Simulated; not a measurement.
# Si3N4 (P6_3/m): P_Si, q = +1, part 2 of 2

One charge state (+1) of a substitutional impurity in Si3N4 (P6_3/m), run in a cell of 126 host atoms with 1 Si taken out and 1 P put in.

Plane-wave PAW DFT, PBEsol; relaxation and single points of a defect supercell at fixed charge in a uniform background.

So far: The starting structure; Geometry, PBEsol.

## Step 3: Single point on the relaxed structure

Level of this step: plane-wave PAW DFT, PBEsol; single point of a charged defect supercell on the structure relaxed with PBEsol; PAW set soft_1.

The relaxed structure is kept and the sampling changed to a 2×2×2 shifted mesh. This run also reports how far each state near the gap is spread.

The sampling is now a 2×2×2 shifted mesh.

qp1.point/input.yaml reads:

```yaml
crystal:
  checkpoint: "../qp1.relax.run"
  host: checkpoint
total_charge: 1
basis:
  ecutwfc: 420
  xc_grid: 2
hamiltonian:
  xc: pbesol
  pseudopotentials: { kind: paw, paw: { folder: soft_1 }, xc_functional: pbe }
kpoints:
  mp_grid: { grid: [2, 2, 2], shift: [0.5, 0.5, 0.5] }
scf:
  occupations: { method: fermi_dirac, width: 0.01 }
  max_iter: 80
output:
  forces: true
  eigenvalues: true
  charged_corrections:
    epsilon: [4.29, 4.29, 4.37]
    static_epsilon: [8.29, 8.29, 8.25]
    defect_position: [0.352834, 0.473222, 0.583333]
  eigenstates: { localisation: true }
  populations: true
  band_densities: [{ bands: [v1, v1] }, { bands: [c1, c1] }]
  write_density: true
  write_potential: true
  volumetric_format: npy
  elf: true
checkpoint:
  read: "../qp1.relax.run"
  write: "../qp1.point.run"
  compress: false
  write_wavefunctions: false
  write_every: 100000
```

Started as:

```sh
$ dft run input.yaml --threads 8 --pin off --max-ram 22609MiB --backend cpu --events-out ev --progress --plain --runs-dir out
```

Numbers of over 12 decimals in the logs are rounded to 6 here.

What it wrote:

```text
[...]
crystal.checkpoint: the structure is that of <dir>, a `relax` run, at its step 5: its result, under pbesol at a charge of 1 e; 126 atoms read, 0 with a starting moment; crystal.structure_sha256 for this input is
[...]
Crystal: 126 atoms, lattice volume = 1318.628 Å³
Basis set: ecut = 420 eV, 25805 PW (Γ), exchange–correlation on 180×180×120 points (8 copies of the dense FFT grid, shifted against one another)
Bands: 414, of which v1, the nominal top of the filled ones, is band 288 counted from 1 (287 counted from 0)
Symmetry: 1 space group operations
[...]
k-points: 4 of 8 (time reversal used)
[...]
Stability of the state it starts from, as read at its close in the unpolarized treatment: not read negative (Ritz values of 1 − χ₀K, real part plus size of imaginary part, from 1.1 to 1.5, by its mixing steps under no symmetry)
[...]
iter 1 solved again at ethr=2.97e-7 eV; its pass at ethr=3.10e-3 eV (dr2=1.71e-3 eV) is discarded
[...]
SCF iter   4: F=-61090.454316 eV  HF=-61090.454316 eV  |F-HF|=2.05e-8  |Δ(HF+E_count)|=   5.02e-8  Δρ=1.01e-6  dr2=2.20e-8  ethr=1.74e-11  ⟨swp⟩=15.8  Hψ=11550  notcnv=0
SCF 1 converged in 4 iterations: F = -61090.454316 eV  dr2 = 2.20e-8
[...]
SCF converged after 4 iterations
Free energy (F): -61090.454316 eV
[...]
Internal energy: -61090.454316 eV  (E = F + TS)
E sigma→0 (E₀):  -61090.454316 eV
Fermi energy:    10.134689 eV
[...]
--- Forces (eV/Å), atoms counted from 1 ---
  atom   1  Si     0.00217733    -0.00533738     0.00002763
  atom   2  Si    -0.00695751    -0.00379395     0.00763121
  [... 41 atoms left out ...]
  atom  44  P     -0.01565384     0.01791795    -0.00050793
  [... 7 atoms left out ...]
  atom  52  Si    -0.00011410     0.00245508    -0.00093570
  [... 3 atoms left out ...]
  atom  56  Si     0.01045217    -0.00165661    -0.00193500
  [... 5 atoms left out ...]
  atom  62  N     -0.00044647    -0.00550093    -0.00062828
  [... 4 atoms left out ...]
  atom  67  N      0.00252405     0.00456647    -0.00166155
  [... 3 atoms left out ...]
  atom  71  N      0.01028847    -0.00007114     0.00401858
  [... 14 atoms left out ...]
  atom  86  Si    -0.00536380    -0.00254329    -0.00750754
  [... 4 atoms left out ...]
  atom  91  Si     0.00026980     0.00646315     0.00163627
  [... 21 atoms left out ...]
  atom 113  N      0.00941761    -0.00145807    -0.00399703
  [... 13 atoms left out ...]
  max |Σ_I F_I| component: 9.72e-6 eV/Å
[...]
F Makov-Payne    = n/a  (the rows are of the electrons' constant alone; dft place-levels tells what screens the charge)
[...]
--- Band table (eV) ---
[...]
[... further k-points left out ...]
--- Löwdin populations: 126 sites ---
  site symbol       q [e]
     0     Si      2.6398
     1     Si      2.6431
  [... 41 atoms left out ...]
    43      P      3.2666
  [... 7 atoms left out ...]
    51     Si      2.6438
  [... 3 atoms left out ...]
    55     Si      2.6434
  [... 5 atoms left out ...]
    61      N      5.8688
  [... 4 atoms left out ...]
    66      N      5.8671
  [... 3 atoms left out ...]
    70      N      5.8615
  [... 14 atoms left out ...]
    85     Si      2.6431
  [... 4 atoms left out ...]
    90     Si      2.6446
  [... 21 atoms left out ...]
   112      N      5.8615
  [... 13 atoms left out ...]
  spilling = 0.014169 (of n_electrons = 576.000000)
--- Band densities, each state counted as filled ---
  window                                       electrons  max residual (eV)  cut levels
  bands: [v1, v1]                               2.000000             3.3e-9           0
  bands: [c1, c1]                               2.000000             2.2e-4           0
```

It took 2.1 min on 8 threads of Arm Neoverse V2, shared host; peak memory 9.1 GiB; 16 min of CPU time.

Under PBEsol at a 2×2×2 shifted mesh the largest force component on this structure is 0.02 eV/Å.

States next to the filling edge at the first k-point, on the run's own zero (eigenstates.tsv). The participation number counts the atoms that a state is spread over, of 126; bands count from 0.

```csv
spin,band,energy (eV),occupation,participation,largest share on,share
both,282,7.614,2.00,24.2,N103,0.07
both,283,7.665,2.00,59.5,N40,0.03
both,284,7.740,2.00,28.4,N24,0.08
both,285,7.832,2.00,26.5,N19,0.08
both,286,7.863,2.00,70.6,N21,0.03
both,287,7.928,2.00,40.1,N63,0.05
both,288,12.257,0.00,14.1,P44,0.15
both,289,12.453,0.00,38.3,P44,0.11
both,290,12.518,0.00,44.2,P44,0.08
both,291,12.715,0.00,96.0,Si52,0.02
both,292,12.874,0.00,83.1,P44,0.05
```

Under PBEsol at the first k-point of a 2×2×2 shifted mesh, the highest filled state is spread over 40 of 126 atoms, and the lowest empty one, 4.33 eV above it, is spread over 14 of 126 atoms.

Löwdin populations of the atoms near the centre, and their excess over far atoms of the same element, which can also hold differences between inequivalent host sites (the log counts sites from 0):

| atom | distance from the centre (Å) | electrons | excess |
| --- | --- | --- | --- |
| P44 | 0.01 | 3.267 | - |
| N113 | 1.66 | 5.861 | -0.038 |
| N71 | 1.66 | 5.862 | -0.038 |
| N62 | 1.66 | 5.869 | -0.031 |
| N67 | 1.67 | 5.867 | -0.033 |
| Si86 | 2.91 | 2.643 | 0.003 |
| Si2 | 2.91 | 2.643 | 0.003 |
| Si52 | 3.00 | 2.644 | 0.004 |

Smooth density of the highest filled band in the ab plane at fractional z = 0.583, through the centre, with atoms of Si and P and N within 0.45 Å of it.

Ten steps, logarithmic in the rise over the least value, from '0' (0.00 × 1e-2 Å⁻³) to '9' (3.05 × 1e-2 Å⁻³), each cell a mean:
```
0000000001122110000111368731111000000
0000000000011000011211233111100100000
0110000001100000001110000011000012321
0111100245311000110000110000000256641
0112102577642001101223420000000367520
1110013468741000025656420000013675200
4531111245310000135533200000024542112
9741001121000000122000001100011110137
8421000000000000000000011100000001257
1111000000000000000000000000001111123
0111000001100000000000000000000100000
0000000134210001100013210000000000111
0000001354100011000245431000101223531
0000002442000000001235531000014666631
0000012210001210000123200000135643210
1000000000135420000010000000122200000
0000000110123200000100000000000000000
0000011110000011000000000000000000000
0000000000000011000012321000000000110
0000000001210000000256531101110013420
1000012335420000001377411012100256542
0000136766410000015773101121001235652
0000246532101110024541013552100024320
0000122000122210011100159962100000000
```
Columns run along a (13.2 Å), rows up along b (13.2 Å). Atoms in or near the plane, at fractional coordinates: Si at (0.02, 0.81), P at (0.35, 0.47), Si at (0.69, 0.14), Si at (0.19, 0.21), Si at (0.53, 0.88), Si at (0.86, 0.55), Si at (0.12, 0.65), Si at (0.46, 0.32), Si at (0.79, 0.98), N at (0.00, 0.67), N at (0.33, 0.34), N at (0.67, 0.00), N at (0.22, 0.46), N at (0.55, 0.12) and more.

Smooth density of the lowest empty band in the ab plane at fractional z = 0.583, through the centre, with atoms of Si and P and N within 0.45 Å of it.

Values in Å⁻³, 13 rows by 16 columns, each cell a mean:
```
0.00 0.00 0.00 0.00 0.00 0.00 0.00 0.00 0.00 0.00 0.00 0.00 0.00 0.00 0.00 0.00
0.00 0.00 0.00 0.00 0.00 0.00 0.00 0.00 0.00 0.00 0.00 0.00 0.00 0.00 0.00 0.00
0.00 0.00 0.00 0.00 0.00 0.00 0.00 0.00 0.00 0.00 0.00 0.00 0.00 0.00 0.00 0.00
0.00 0.00 0.00 0.00 0.00 0.00 0.00 0.00 0.01 0.00 0.00 0.00 0.00 0.00 0.00 0.00
0.00 0.00 0.00 0.00 0.00 0.00 0.01 0.00 0.00 0.00 0.00 0.00 0.00 0.00 0.00 0.00
0.00 0.00 0.00 0.00 0.00 0.05 0.12 0.03 0.00 0.00 0.00 0.00 0.00 0.00 0.00 0.00
0.00 0.00 0.00 0.01 0.01 0.08 0.18 0.04 0.00 0.00 0.00 0.00 0.00 0.00 0.00 0.00
0.00 0.01 0.02 0.02 0.00 0.01 0.03 0.00 0.00 0.00 0.00 0.00 0.00 0.00 0.00 0.00
0.00 0.00 0.00 0.00 0.00 0.00 0.00 0.00 0.00 0.00 0.00 0.00 0.00 0.00 0.00 0.00
0.00 0.00 0.00 0.00 0.01 0.00 0.00 0.00 0.00 0.00 0.00 0.00 0.00 0.00 0.00 0.00
0.00 0.00 0.00 0.00 0.00 0.00 0.00 0.00 0.00 0.00 0.00 0.00 0.00 0.00 0.00 0.00
0.00 0.00 0.00 0.00 0.00 0.00 0.00 0.00 0.00 0.00 0.00 0.00 0.00 0.00 0.00 0.00
0.00 0.00 0.00 0.00 0.00 0.00 0.00 0.00 0.00 0.00 0.00 0.00 0.00 0.00 0.00 0.00
```
Columns run along a (13.2 Å), rows up along b (13.2 Å). Atoms in or near the plane, at fractional coordinates: Si at (0.02, 0.81), P at (0.35, 0.47), Si at (0.69, 0.14), Si at (0.19, 0.21), Si at (0.53, 0.88), Si at (0.86, 0.55), Si at (0.12, 0.65), Si at (0.46, 0.32), Si at (0.79, 0.98), N at (0.00, 0.67), N at (0.33, 0.34), N at (0.67, 0.00), N at (0.22, 0.46), N at (0.55, 0.12) and more.

Valence density in the ab plane at fractional z = 0.583, through the centre, with atoms of Si and P and N within 0.45 Å of it. It is the smooth field of the valence electrons, not physical close to the nuclei.

Ten even steps from '0' (0.0 e/Å³) to '9' (3.5 e/Å³), each cell a mean:
```
0000000000000000000001378631000000000
0000000000000000000001222100000000000
0000000000000000000000100000000000000
0000000012321000000011100000000023321
0000000279830000001355210000001489621
1110001598410000013898200000012786310
4421012331000000014763000000001221012
9831001100000000001110000000000000037
7420000000000000000000000000000000258
1100000000000000000000000000000001222
0000000000000001000000000000000000100
0000000134211111000002321000000011100
0000002698421011000159841000001245410
0000014874211221001388510000002699410
0000012211125631011332000000002674100
0000000000269952000100000000001110000
0000000001476421000000000000000000000
0000000011221000000000000000000000000
0000000000000000000000000000000000000
0000000111100000000134311000000001331
0000002465200000002699420000000038962
0000014996200000014785211111000279730
0000015752000000001210013542101233100
0000011100000000000000148962100110000
```
Columns run along a (13.2 Å), rows up along b (13.2 Å). Atoms in or near the plane, at fractional coordinates: Si at (0.02, 0.81), P at (0.35, 0.47), Si at (0.69, 0.14), Si at (0.19, 0.21), Si at (0.53, 0.88), Si at (0.86, 0.55), Si at (0.12, 0.65), Si at (0.46, 0.32), Si at (0.79, 0.98), N at (0.00, 0.67), N at (0.33, 0.34), N at (0.67, 0.00), N at (0.22, 0.46), N at (0.55, 0.12) and more.

From the caveats of place-levels on the PBEsol run of this state at a 2×2×2 shifted mesh, each cut to its opening words:

- charge +1: it parts from the run at its places by a charge that spreads by about 3.1 Å along one vector (1.5 Å or more is wide), by its potential at epsilon [4.29, 4.29, [...]

## Step 4: Outcome

```yaml
charge: +1
total_moment: none, the run has no spin polarisation
energy_gained_in_the_first_finished_relaxation_of_this_state_as_set_up: 5.30 eV, from the randomly displaced start
largest_displacement_from_the_ideal_sites: 0.08 Å
neighbours_of_p44: N 1.66, N 1.67, N 1.67, N 1.67, Si 2.91, Si 2.91 Å
move_of_p44_off_its_site: 0.01 Å
highest_filled_state_at_the_first_k_point: spread over 40 of 126 atoms
lowest_empty_state_at_the_first_k_point: 4.33 eV above it, spread over 14 of 126 atoms
```

**Reading.** At charge +1 the cell relaxes by 5.30 eV from its start (a figure that depends in part on that start) in its first finished relaxation; after the last one (PBEsol) atoms stand up to 0.08 Å from the ideal sites; at the first k-point the highest filled state is spread over 40 of 126 atoms and the lowest empty one lies 4.33 eV above it. place-levels (PBEsol) holds charge +1 at 0 μB, and puts (+1/0) at 3.79 eV (no change of the lowest state) above the valence top, with a gap of 4.19 eV. The energy fell by 5.297 eV from the randomly displaced start; against the sites as typed, N71 ends farthest off, by 0.08 Å, once the mean shift is taken out. Against a neutral run at the same places, place-levels reads the difference in charge as wide (3.08 Å where it is widest against the cell, wide from 1.51 Å); the carrier so read can be that of either run. Keep in mind: the images are only 8.7 Å apart; PBEsol makes the gap too small and tends to spread out bound carriers.

[Logs are printed without paths, hosts, clocks, repeated set-up lines and the standing remarks that a program may print on its own settings, such as how far it seeks lower states.]

[Hosts, paths, dates, database ids (printed as entryN), source tags and the programs' standing remarks are cut or masked in the printed files.]

[A defect's name tells the site on which it was built; relaxed atoms can leave that site.]

[For some hosts the program warned that the k-mesh of the response run may be too coarse for force constants and the static dielectric constant; such warnings are not shown here.]
